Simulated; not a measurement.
## Magnetic state of Rb2CoF4 from several starts

A self-consistent run ends on one state, which hangs on the start. Several orders of Rb2CoF4 are therefore started and their energies compared.

Method: PBEsol with U = 3.5 eV on Co d; plane-wave spin-polarised DFT, collinear, default PAW files, self-consistent single point.

## 1. Starting point

The structure is tetragonal, space group I4/mmm (No. 139). The conventional cell has a = 4.204 Å, b = 4.204 Å, c = 13.878 Å, α = 90.00°, β = 90.00°, γ = 90.00°. Nearest to Rb lie 9 F at 2.89 to 2.97 Å. Nearest to Co lie 6 F at 2.04 to 2.10 Å. F has 2 Co at 2.10 Å and 4 Rb at 2.91 Å nearest. F has 1 Co at 2.04 Å and 5 Rb at 2.89 to 2.97 Å nearest. Farther neighbours and most contacts between anions are not listed.

## 2. Order 1, typed as ferro +

The first start has every moment pointing the same way.

input.yaml

```yaml
crystal:
  lattice:
    - [-2.101867, 2.101867, 6.938967]
    - [2.101867, -2.101867, 6.938967]
    - [2.101867, 2.101867, -6.938967]
  atoms:
    - { symbol: Rb, position: [0.645246, 0.645246, 0.0] }
    - { symbol: Rb, position: [0.354754, 0.354754, 0.0] }
    - { symbol: Co, position: [0.0, 0.0, 0.0], spin: 3.0 }
    - { symbol: F, position: [0.0, 0.5, 0.5] }
    - { symbol: F, position: [0.5, 0.0, 0.5] }
    - { symbol: F, position: [0.85329, 0.85329, 0.0] }
    - { symbol: F, position: [0.14671, 0.14671, 0.0] }
magnetization:
  spin_polarized: true
kpoints:
  mp_grid: { grid: [10, 10, 10] }
hamiltonian:
  xc: pbesol
  hubbard: { sites: [{ species: Co, l: d, u_eff: 3.5 }] }
scf:
  occupations: { method: fermi_dirac, width: 0.1 }
checkpoint:
  write: ground.run
  compress: false
  write_wavefunctions: false
  write_every: 100000
```

Run with:

```
> dft run input.yaml --threads 8 --pin off --max-ram 15360MiB --backend cpu --events-out ev --progress --plain --runs-dir out
```

Numbers of over 12 decimals in the logs are rounded to 6 here.

The program printed:

```text
basis.fft_grid_basis auto: the FFT boxes are laid along the combinations [[1, 0, 1], [0, 1, 1], [0, 0, 1]] of the cell's own vectors, 4.204, 4.204 and 7.549 Å long. The dense box has 30×30×54 points. Along the cell's own vectors, as sized, it would have 54×54×54, 3.24 times as many. Of the 16 symmetry operations that the crystal satisfies within crystal.symmetry.tolerance (time reversal apart; of a slab, those that k [...]
Rb: projections on atomic orbitals take those of the free atom [Ar 3d10] 4s2 4p6 5s1, of charge +0.00 (hamiltonian.pseudopotentials.projection_atoms); the dataset's partial waves leave at most 2.5e-6 of an orbital's norm unspanned inside its sphere
Co: projections on atomic orbitals take those of the free atom [Ne] 3s2 3p6 3d7 4s2, of charge +0.00 (hamiltonian.pseudopotentials.projection_atoms); the dataset's partial waves leave at most 1.4e-6 of an orbital's norm unspanned inside its sphere
F: projections on atomic orbitals take those of the free atom [He] 2s2 2p5, of charge +0.00 (hamiltonian.pseudopotentials.projection_atoms); the dataset's partial waves leave at most 1.6e-8 of an orbital's norm unspanned inside its sphere
Engine: dft, x86_64-unknown-linux-gnu
Pseudopotentials: kind: paw
Pseudopotential: Rb, paw, valence charge 9, recommended cutoff 420 eV (normal), Rb.paw
Pseudopotential: Co, paw, valence charge 17, recommended cutoff 420 eV (normal), Co.paw
Pseudopotential: F, paw, valence charge 7, recommended cutoff 420 eV (normal), F.paw
Functional definition: PBEsol
  exchange = pbesol_x
  correlation = pbesol_c
Crystal: 7 atoms, lattice volume = 122.621 Å³
Basis set: ecut = 420 eV, 2347 PW (Γ), FFT grids on a1+a3, a2+a3, a3
Bands: 40, of which v1, the nominal top of the filled ones, is band 32 counted from 1 (31 counted from 0)
Symmetry: 16 space group operations
Space group: I4/mmm (ITA 139), of the structure as read, at distance tolerance 5.0e-5 Å
Magnetic group: BNS 139.531 (UNI 1191), of the structure as read, at distance tolerance 5.0e-5 Å
k-points: 102 of 1000
Non-local potential: Rb, projectors of the file, l = 0: 3, l = 1: 2, l = 2: 2
Non-local potential: Co, projectors of the file, l = 0: 3, l = 1: 2, l = 2: 3, l = 3: 1
Non-local potential: F, projectors of the file, l = 0: 2, l = 1: 2, l = 2: 1
PAW form: soft (Blöchl's): semilocal exchange-correlation on the pseudo side does not see the compensation charge
PAW frozen core: Rb, regenerated for the run's functional, and the local potential with it (the file was generated under x = pbe(κ = 0.804, μ = 0.219515), c = pbe(β = 0.066725))
PAW frozen core: Co, regenerated for the run's functional, and the local potential with it (the file was generated under x = pbe(κ = 0.804, μ = 0.219515), c = pbe(β = 0.066725))
PAW frozen core: F, regenerated for the run's functional, and the local potential with it (the file was generated under x = pbe(κ = 0.804, μ = 0.219515), c = pbe(β = 0.066725))
PAW one-centre angular grid: Rb, 110 points (default); XC on 64 Gauss nodes
PAW one-centre angular grid: Co, 590 points (default); XC on 64 Gauss nodes
PAW one-centre angular grid: F, 110 points (default); XC on 64 Gauss nodes
Initial density: superposition of atomic densities (chi_scale 0.1, normalization cell, long waves kept (reshape's long-wave potential 0.21 eV rms))
Starting moments: Σ|m| = 3 μB on 1 of 7 sites
Initial wavefunctions: pseudopotential atomic-orbital guess
Functional: x = pbesol(κ = 0.804, μ = 0.123457), c = pbesol(β = 0.046)
SCF iter   1: F=—  HF=-14755.318389 eV  |F-HF|=—  |Δ(HF+E_count)|=         —  Δρ=3.16e-1 (↑1.34e-1 ↓3.16e-1)  dr2=1.86e2  dr2_m=1.43e1  M=0.756 μB ∫|m|=0.773 μB  β_m=0.30  ethr=3.10e-3  ⟨swp⟩=8.0  Hψ=36675  notcnv=0  defer=11
preconditioner: auto → Kerker (q_TF=auto, 2.442 Å⁻¹)  [metal: Δε(μ)=0.000 eV  Ē_g=13.132 eV  σ=0.100 eV  W_gap=0.00  n_scr=32 (ndim 8)  ℏωp=23.9 eV  f_vac=0.044  D(μ)=9.96/eV (n_scr^D=120)]
spin=Collinear: Kerker preconditioning applied to the charge; magnetization (m = ρ↑ − ρ↓) channel mixes plain (no charge-response kernel on spin).
SCF iter   2: F=—  HF=-14733.538006 eV  |F-HF|=—  |Δ(HF+E_count)|=    2.18e1  Δρ=9.01e-2 (↑3.67e-2 ↓9.01e-2)  dr2=8.39e0  dr2_m=1.58e0  M=3.041 μB ∫|m|=3.045 μB  β_m=1.00  ethr=3.10e-3  ⟨swp⟩=4.0  Hψ=23009  notcnv=0  defer=476
SCF iter   3: F=—  HF=-14731.894783 eV  |F-HF|=—  |Δ(HF+E_count)|=    1.64e0  Δρ=2.90e-2 (↑2.65e-2 ↓2.90e-2)  dr2=2.87e0  dr2_m=1.12e-2  M=3.000 μB ∫|m|=3.014 μB  β_m=1.00  ethr=3.10e-3  ⟨swp⟩=3.9  Hψ=18778  notcnv=0  defer=178
SCF iter   4: F=—  HF=-14732.033940 eV  |F-HF|=—  |Δ(HF+E_count)|=   1.39e-1  Δρ=1.16e-2 (↑1.16e-2 ↓1.14e-2)  dr2=9.57e-1  dr2_m=1.00e-2  M=3.000 μB ∫|m|=3.015 μB  β_m=0.30  ethr=3.10e-3  ⟨swp⟩=3.0  Hψ=18539  notcnv=0  defer=427
Mixer restart at iter 4: flushing history
spin-set hold released at iteration 4 (site moments contracting): the magnetisation degrees of freedom join the quasi-Newton model from the next iteration; the mixer history was flushed
SCF iter   5: F=—  HF=-14732.184485 eV  |F-HF|=—  |Δ(HF+E_count)|=   1.51e-1  Δρ=1.15e-2 (↑7.13e-3 ↓1.15e-2)  dr2=6.53e-1  dr2_m=2.08e-2  M=3.000 μB ∫|m|=3.021 μB  β_m=0.65  ethr=1.52e-3  ⟨swp⟩=2.0  Hψ=10749  notcnv=0  defer=430
SCF iter   6: F=—  HF=-14732.450354 eV  |F-HF|=—  |Δ(HF+E_count)|=   2.66e-1  Δρ=4.45e-3 (↑4.38e-3 ↓4.45e-3)  dr2=2.95e-1  dr2_m=2.36e-3  M=3.000 μB ∫|m|=3.022 μB  β_m=0.80  ethr=1.04e-3  ⟨swp⟩=3.9  Hψ=16401  notcnv=0  defer=452
SCF iter   7: F=—  HF=-14732.391041 eV  |F-HF|=—  |Δ(HF+E_count)|=   5.93e-2  Δρ=2.68e-3 (↑2.32e-3 ↓2.68e-3)  dr2=9.27e-2  dr2_m=6.31e-4  M=3.000 μB ∫|m|=3.022 μB  β_m=0.90  ethr=4.69e-4  ⟨swp⟩=2.7  Hψ=14659  notcnv=0  defer=515
SCF iter   8: F=—  HF=-14732.380011 eV  |F-HF|=—  |Δ(HF+E_count)|=   1.10e-2  Δρ=3.48e-3 (↑2.48e-3 ↓3.48e-3)  dr2=4.50e-2  dr2_m=4.99e-4  M=3.000 μB ∫|m|=3.021 μB  β_m=0.84  ethr=1.47e-4  ⟨swp⟩=2.2  Hψ=12156  notcnv=0  defer=515
SCF iter   9: F=—  HF=-14732.368337 eV  |F-HF|=—  |Δ(HF+E_count)|=   1.17e-2  Δρ=1.11e-3 (↑1.11e-3 ↓1.11e-3)  dr2=1.29e-2  dr2_m=3.88e-5  M=3.000 μB ∫|m|=3.022 μB  β_m=0.86  ethr=7.15e-5  ⟨swp⟩=2.2  Hψ=15699  notcnv=0  defer=505
[...]
SCF 1 converged in 18 iterations: F = -14732.365668 eV  dr2 = 1.31e-8
  greatest PAW one-centre occupation: 1.004 electrons in one spin orbital (limit 2), on the Co atom at site 2 (counted from 0), in its partial waves of l = 1
Symmetry: 4 space group operations
k-points: 282 of 1000
Initial density: read from a saved state, or passed on in memory by an earlier SCF of this step, an earlier step, the calling program or the single point that the run made first
Starting moments: Σ|m| = 3 μB on 1 of 7 sites; this step starts from the density that it was given
[...]
preconditioner: auto → Resta (q_TF=auto, 2.442 Å⁻¹)  ε∞=3.6  [insulator: Δε(μ)=2.758 eV  Ē_g=15.558 eV  σ=0.100 eV  W_gap=1.00  n_scr=32 (ndim 8)  ℏωp=24.9 eV  f_vac=0.127  D(μ)=0.00/eV (n_scr^D=0)  ε∞_Penn≈3.6]
spin=Collinear: Resta preconditioning applied to the charge; magnetization (m = ρ↑ − ρ↓) channel mixes plain (no charge-response kernel on spin).
[...]
SCF 2 converged in 8 iterations: F = -14733.108843 eV  dr2 = 1.00e-8
[...]
eigensolver tolerance schedule: the retry pair's looser diagonalisation over-reported the residual by 24588.46 of it (diagonalisation noise at an unbounded share of the residual, at the tolerance the schedule requests for it); recorded, not acted on — ethr = c·dr2/N_el stays at c = 1.0e-1
preconditioner: auto → Resta (q_TF=auto, 2.442 Å⁻¹)  ε∞=3.5  [insulator: Δε(μ)=3.136 eV  Ē_g=15.576 eV  σ=0.100 eV  W_gap=1.00  n_scr=32 (ndim 8)  ℏωp=24.9 eV  f_vac=0.126  D(μ)=0.00/eV (n_scr^D=0)  ε∞_Penn≈3.5]
spin=Collinear: Resta preconditioning applied to the charge; magnetization (m = ρ↑ − ρ↓) channel mixes plain (no charge-response kernel on spin).
SCF iter   2: F=—  HF=-14733.108843 eV  |F-HF|=—  |Δ(HF+E_count)|=   5.63e-8  Δρ=1.27e-6 (↑1.17e-6 ↓1.27e-6)  dr2=3.33e-9  dr2_m=5.40e-10  M=3.000 μB ∫|m|=3.027 μB  β_m=0.51  ethr=1.13e-11  ⟨swp⟩=8.8  Hψ=101460  notcnv=0
SCF iter   3: F=-14733.108843 eV  HF=-14733.108843 eV  |F-HF|=4.17e-10  |Δ(HF+E_count)|=  3.49e-10  Δρ=7.32e-7 (↑7.01e-7 ↓7.32e-7)  dr2=9.06e-10  dr2_m=2.31e-10  M=3.000 μB ∫|m|=3.027 μB  ethr=5.29e-12  ⟨swp⟩=1.0  Hψ=61758  notcnv=0
SCF 3 converged in 3 iterations: F = -14733.108843 eV  dr2 = 9.06e-10
Initial wavefunctions: those read from a saved state, or passed on in memory by an earlier step or the calling program
iter 1 solved again at ethr=1.44e-12 eV; its pass at ethr=1.59e-6 eV (dr2=9.05e-10 eV) is discarded
SCF iter   1: F=—  HF=-14733.108843 eV  |F-HF|=—  |Δ(HF+E_count)|=         —  Δρ=7.32e-7 (↑6.99e-7 ↓7.32e-7)  dr2=9.05e-10  dr2_m=2.31e-10  M=3.000 μB ∫|m|=3.027 μB  ethr=1.44e-12  ⟨swp⟩=1.0  Hψ=108079  notcnv=0
spin=Collinear: Resta preconditioning applied to the charge; magnetization (m = ρ↑ − ρ↓) channel mixes plain (no charge-response kernel on spin).
SCF iter   2: F=—  HF=-14733.108843 eV  |F-HF|=—  |Δ(HF+E_count)|=   1.19e-7  Δρ=1.80e-5 (↑1.26e-5 ↓1.80e-5)  dr2=8.09e-7  dr2_m=4.21e-8  M=3.000 μB ∫|m|=3.027 μB  ethr=1.59e-6  ⟨swp⟩=1.0  Hψ=72080  notcnv=0
SCF iter   3: F=-14733.108843 eV  HF=-14733.108843 eV  |F-HF|=2.50e-9  |Δ(HF+E_count)|=   1.14e-7  Δρ=1.14e-6 (↑6.57e-7 ↓1.14e-6)  dr2=3.07e-9  dr2_m=2.50e-10  M=3.000 μB ∫|m|=3.027 μB  ethr=1.59e-10  ⟨swp⟩=1.0  Hψ=47376  notcnv=0
an SCF along what the orbitals of the run's state read of its open shells (or to have them read: on a GPU, or by another smearing), with 12 of the crystal's symmetry operations given up (282 k-points in place of 102), reached no lower state that the run goes on to. This is no proof of a minimum
Symmetry: 2 space group operations
k-points: 504 of 1000
iter 1 solved again at ethr=1.54e-12 eV; its pass at ethr=1.59e-6 eV (dr2=9.69e-10 eV) is discarded
SCF iter   1: F=—  HF=-14733.108843 eV  |F-HF|=—  |Δ(HF+E_count)|=         —  Δρ=8.02e-7 (↑7.38e-7 ↓8.02e-7)  dr2=9.70e-10  dr2_m=2.46e-10  M=3.000 μB ∫|m|=3.027 μB  ethr=1.54e-12  ⟨swp⟩=1.0  Hψ=208329  notcnv=0
spin=Collinear: Resta preconditioning applied to the charge; magnetization (m = ρ↑ − ρ↓) channel mixes plain (no charge-response kernel on spin).
SCF iter   2: F=—  HF=-14733.108842 eV  |F-HF|=—  |Δ(HF+E_count)|=   1.19e-6  Δρ=3.09e-5 (↑1.14e-5 ↓3.09e-5)  dr2=6.99e-7  dr2_m=1.77e-7  M=3.000 μB ∫|m|=3.027 μB  ethr=1.59e-6  ⟨swp⟩=1.0  Hψ=128419  notcnv=0
SCF iter   3: F=-14733.108843 eV  HF=-14733.108843 eV  |F-HF|=1.30e-9  |Δ(HF+E_count)|=   1.16e-6  Δρ=1.63e-6 (↑1.39e-6 ↓1.63e-6)  dr2=3.34e-9  dr2_m=6.09e-10  M=3.000 μB ∫|m|=3.027 μB  ethr=1.59e-10  ⟨swp⟩=1.6  Hψ=97777  notcnv=0
an SCF along what the orbitals of the run's state read of its open shells (or to have them read: on a GPU, or by another smearing), with 14 of the crystal's symmetry operations given up (504 k-points in place of 102), reached no lower state that the run goes on to. This is no proof of a minimum
SCF converged after 3 iterations
Stability not told: the SCF's own minimisation came to no verdict on its close; the lowest value that the minimisation read is 2.7e-2 (residual 1.3e-4): no lower mode is shown, and none is ruled out
Magnetization: 3.0000 μB (33.0000 up, 30.0000 down)
Absolute magnetization: 3.0255 μB (∫|ρ↑−ρ↓|, with the PAW one-centre terms)
Spin contamination: 0.0031 ħ² per cell (⟨S²⟩ above its minimum at these occupations)
Per-site moments (μB) at R_I (Å): [(0.000299108, 1.190979), (0.000299108, 1.190979), (2.606318, 0.839863), (0.053238, 0.8670201375), (0.053238, 0.8670201375), (0.036348, 0.839863), (0.036348, 0.839863)]
Free energy (F): -14733.108843 eV
Harris-Foulkes:  -14733.108843 eV  (|F-HF|=4.17e-10)
Internal energy: -14733.108843 eV  (E = F + TS)
E sigma→0 (E₀):  -14733.108843 eV
Entropy (-TS):   -0.000000 eV (-0.000 meV/atom)
Fermi energy:    5.886398 eV
--- Per-component energies (eV) ---
  E_band       = -714.538930
  E_kinetic    = 1648.960385
  E_local      = -9024.354532  (includes V_loc(G=0)·N_el)
  E_nonlocal   = 1113.497847
  E_hartree    = 3632.856353
  E_xc         = -726.767725
  E_vxc        = -877.262774  (∫ρ·V_xc dr)
  E_hubbard    = 0.392117  (on-site DFT+U / exact-exchange correction)
  E_vhub       = -11.841615  (the Hubbard potential's part of the band-sum identity)
  E_paw        = -7398.664023  (= ΣΔE_a)
  E_vpaw       = -829.260844  (= ΣTr[D̂ρ^β])
  E_aug_tail   = 0.008087  (compensation charges beyond the density's cutoff)
  E_ewald      = -3979.642883
  E_core_change = 0.605531  (= ΣΔE_core)
  E_smearing   = -0.000000  (= −TS)
  E_closure    = 0.000000  (closes the sum)
  Σ components = -14733.108843   (vs F -14733.108843, Δ=0.00e0)
--- Band table (eV; the first three rows and the last of 564) ---
  k-point 0 ↑: bands = [... 28 lower, 2.2013, 2.2317, 2.5100, 2.7771, 2.8001, 8.1779, 11.2376, 11.5248, ... 4 higher]
  k-point 1 ↑: bands = [... 28 lower, 2.1068, 2.2887, 2.5195, 2.7633, 2.9934, 8.5151, 11.3244, 11.5851, ... 4 higher]
  k-point 2 ↑: bands = [... 28 lower, 2.2590, 2.5800, 2.6957, 2.7784, 3.3441, 9.3679, 11.4702, 11.6050, ... 4 higher]
  k-point 281 ↓: bands = [... 28 lower, 3.4779, 3.9026, 7.4608, 7.9454, 8.0097, 9.5424, 9.9849, 10.8564, ... 4 higher]
Occupation matrices written to <dir>
```

Elapsed: 4.9 min, on 8 threads of Intel Xeon Platinum 8259CL at 2.50GHz (Skylake/Cascade Lake), shared host; peak memory 10 GiB; 37 min of CPU time.

Site moment by atom:

```
atom  site moment (μB)
 Rb1              0.00
 Rb2              0.00
 Co3              2.61
  F4              0.05
  F5              0.05
  F6              0.04
  F7              0.04
```

The run ends ferromagnetic, with moments up to 2.61 μB.

## 3. Order 2, typed as antiferro q=(0,0,1/2) +−

Wavevectors q are in fractions of the reciprocal vectors of the first cell as typed.

Opposed moments come next; the k mesh has the same density, so that energies compare.

To compare like with like, the orbital state of the lowest run so far is carried over.

This order needs a doubled cell of 14 atoms.

input.yaml

```yaml
crystal:
  lattice:
    - [-2.101867, 2.101867, 6.938967]
    - [2.101867, -2.101867, 6.938967]
    - [4.203734, 4.203734, -13.877934]
  atoms:
    - { symbol: Rb, position: [0.645246, 0.645246, 0.0] }
    - { symbol: Rb, position: [0.645246, 0.645246, 0.5] }
    - { symbol: Rb, position: [0.354754, 0.354754, 0.0] }
    - { symbol: Rb, position: [0.354754, 0.354754, 0.5] }
    - { symbol: Co, position: [0.0, 0.0, 0.0], spin: 3.0 }
    - { symbol: Co, position: [0.0, 0.0, 0.5], spin: -3.0 }
    - { symbol: F, position: [0.0, 0.5, 0.25] }
    - { symbol: F, position: [0.0, 0.5, 0.75] }
    - { symbol: F, position: [0.5, 0.0, 0.25] }
    - { symbol: F, position: [0.5, 0.0, 0.75] }
    - { symbol: F, position: [0.85329, 0.85329, 0.0] }
    - { symbol: F, position: [0.85329, 0.85329, 0.5] }
    - { symbol: F, position: [0.14671, 0.14671, 0.0] }
    - { symbol: F, position: [0.14671, 0.14671, 0.5] }
magnetization:
  spin_polarized: true
kpoints:
  mp_grid: { grid: [10, 10, 5] }
hamiltonian:
  xc: pbesol
  hubbard:
    occupation_matrices:
      a2_more:
        matrix:
          - [0.9966, 0.0, 0.0, 0.0, 0.0]
          - [0.0, 0.998, 0.0, 0.0, 0.0]
          - [0.0, 0.0, 0.998, 0.0, 0.0]
          - [0.0, 0.0, 0.0, 0.9971, 0.0]
          - [0.0, 0.0, 0.0, 0.0, 0.998]
      a2_less:
        matrix:
          - [0.1507, 0.0561, -0.0561, 0.0, 0.1691]
          - [0.0561, 0.5886, 0.3783, 0.1153, 0.2526]
          - [-0.0561, 0.3783, 0.5886, 0.1153, -0.2526]
          - [0.0, 0.1153, 0.1153, 0.1109, 0.0]
          - [0.1691, 0.2526, -0.2526, 0.0, 0.7845]
    sites:
      - { site: 4, l: d, u_eff: 3.5, starting_ns: [{ spin: up, occupation_matrix: a2_more }, { spin: down, occupation_matrix: a2_less }] }
      - { site: 5, l: d, u_eff: 3.5, starting_ns: [{ spin: up, occupation_matrix: a2_less }, { spin: down, occupation_matrix: a2_more }] }
scf:
  occupations: { method: fermi_dirac, width: 0.1 }
  lower_state_search: "off"
checkpoint:
  write: ground.run
  compress: false
  write_wavefunctions: false
  write_every: 100000
```

The program printed:

```text
Warning: crystal.symmetry: narrowed to the stabiliser of the occupation matrices — unitary ops 8 → 4, anti-unitary 8 → 4; lowered by the specified shells (site 4, l: d), (site 5, l: d); largest admitted image defect 8.9e-16, smallest excluded 5.1e-1 — at a splitting's scale: the group the occupation matrices' own texture admits
[...]
Crystal: 14 atoms, lattice volume = 245.242 Å³
Basis set: ecut = 420 eV, 4761 PW (Γ), FFT grids on a1+a2+a3, a2, −a1+a2
Bands: 80, of which v1, the nominal top of the filled ones, is band 63 counted from 1 (62 counted from 0)
Symmetry: 4 space group operations
k-points: 156 of 500
[...]
Starting moments: Σ|m| = 6 μB on 2 of 14 sites
[...]
SCF iter   1: F=—  HF=-29508.149012 eV  |F-HF|=—  |Δ(HF+E_count)|=         —  Δρ=2.38e-1 (↑2.38e-1 ↓2.38e-1)  dr2=3.59e2  dr2_m=2.72e1  M=0.000 μB ∫|m|=0.890 μB  β_m=0.30  ethr=3.10e-3  ⟨swp⟩=6.0  Hψ=49023  notcnv=0  defer=1045
[...]
SCF iter  20: F=-29466.291609 eV  HF=-29466.291609 eV  |F-HF|=7.23e-8  |Δ(HF+E_count)|=   7.64e-7  Δρ=3.84e-6 (↑3.84e-6 ↓3.84e-6)  dr2=2.53e-8  dr2_m=1.44e-8  M=0.000 μB ∫|m|=5.855 μB  ethr=7.00e-11  ⟨swp⟩=3.0  Hψ=32760  notcnv=0
SCF 1 converged in 20 iterations: F = -29466.291609 eV  dr2 = 2.53e-8
[...]
SCF converged after 20 iterations
Magnetization: 0.0000 μB (63.0000 up, 63.0000 down)
Absolute magnetization: 5.8524 μB (∫|ρ↑−ρ↓|, with the PAW one-centre terms)
[...]
Per-site moments (μB) at R_I (Å): [(0.000487591, 1.190979), (-0.000487591, 1.190979), (0.000487591, 1.190979), (-0.000487591, 1.190979), (2.585008, 0.839863), (-2.585008, 0.839863), (2.0396260807535608e-16, 0.8670201375), (-1.918511147505875e-16, 0.867020), (-1.9764427279317768e-16, 0.8670201375), (2.0052330366940879e-16, 0.867020), (0.033826, 0.839863), (-0.033826, 0.839863), (0.033826, 0.839863), (-0.033826, 0.839863)]
Free energy (F): -29466.291609 eV
[...]
Internal energy: -29466.291609 eV  (E = F + TS)
E sigma→0 (E₀):  -29466.291609 eV
Entropy (-TS):   -0.000000 eV (-0.000 meV/atom)
Fermi energy:    5.900645 eV
[...]
--- Specified on-site occupations, and those of the state reported ---
  electrons in the specified blocks: 14.4220 specified, 14.4520 found
  site 4 (l=d) ↓: largest change of an orbital's occupation 0.0245; electrons 2.2233 specified, 2.2382 found; spectral distance 0.0118
  site 5 (l=d) ↑: largest change of an orbital's occupation 0.0245; electrons 2.2233 specified, 2.2382 found; spectral distance 0.0118
[...]
Occupation matrices written to <dir>
```

Elapsed: 44 s, on 8 threads; peak memory 4.4 GiB.

Site moment by atom:

```
atom  site moment (μB)
 Rb1              0.00
 Rb2              0.00
 Rb3              0.00
 Rb4              0.00
 Co5              2.59
 Co6             -2.59
  F7              0.00
  F8              0.00
  F9              0.00
 F10              0.00
 F11              0.03
 F12             -0.03
 F13              0.03
 F14             -0.03
```

The run ends antiferromagnetic, with moments up to 2.59 μB, 5.28 meV an atom below the first run in free energy.

(Continued in part 2 of 2.)

[Logs and program files are shortened in this print: banners, set-up blocks, solver, clock and traceback lines can be left out without a mark of their own.]

[Logs are printed without paths, hosts, clocks, repeated set-up lines and the standing remarks that a program may print on its own settings, such as how far it seeks lower states.]

[Hosts, paths, dates, database ids (printed as entryN), source tags and the programs' standing remarks are cut or masked in the printed files.]

[Where a cell is said to come from a database of computed structures, the database is the Materials Project.]
